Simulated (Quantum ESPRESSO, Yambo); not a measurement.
Two runs on MgO (Periclase).

The database entry behind the starting cell differs from later determinations by our own check (about 0.1 % long), so it need not match the best structure at ambient conditions.

```cif
data_structure
_symmetry_space_group_name_H-M 'P 1'
_symmetry_Int_Tables_number 1
_cell_length_a 2.9819
_cell_length_b 2.9819
_cell_length_c 2.9819
_cell_angle_alpha 60.000
_cell_angle_beta 60.000
_cell_angle_gamma 60.000
_cell_volume 18.75
loop_
_atom_site_label
_atom_site_type_symbol
_atom_site_fract_x
_atom_site_fract_y
_atom_site_fract_z
_atom_site_occupancy
Mg1 Mg 0.00000 0.00000 0.00000 1
O2 O 0.50000 0.50000 0.50000 1
```

The cell and positions come from the Crystallography Open Database and are kept as given unless a step says otherwise.

The first (Yambo, G0W0 on PBE, norm-conserving files, 8×8×8 mesh, 98 bands, screening to 231.3 eV, Godby-Needs plasmon pole) moved the gap on the mesh from 4.73 eV to 6.97 eV.

**Question.** What gap does the second give (Yambo, one-shot COHSEX on PBE, norm-conserving files, 8×8×8 mesh, 98 bands, screening to 231.3 eV, static)?

9.06 eV, that is +2.09 eV from the first. The static limit lacks the factor Z and usually overshoots.

In the one-shot COHSEX run levels were corrected at 1 k point alone, so a gap called «on the mesh» is the least over those, and an edge elsewhere would be missed.

Measured cost of this study's runs, whether or not they are used above (PBE, MgO, 2 atoms, k-mesh 8×8×8, cutoff 76 Ry), all on 4 MPI ranks of Arm Neoverse V1, shared host:

| program | run | bands | wall time |
| --- | --- | --- | --- |
| Quantum ESPRESSO's pw.x | SCF | – | 2.2 s |
| Quantum ESPRESSO's pw.x | states at fixed density | 229 | 28 s |

Each time is that of one step. Some steps read the files of earlier runs, which need not all be listed here.

[Paths, hosts, dates, memory and timing lines, banners, echoed tables and standing remarks are left out of the program output.]

[Logs are printed without paths, hosts, clocks, repeated set-up lines and the standing remarks that a program may print on its own settings, such as how far it seeks lower states.]

[Runs of the session that timed out or met a known fault of the program may be left out.]

[Hosts, paths, dates, database ids (printed as entryN), source tags and the programs' standing remarks are cut or masked in the printed files.]

[This study's Quantum ESPRESSO runs used version 7.5.]
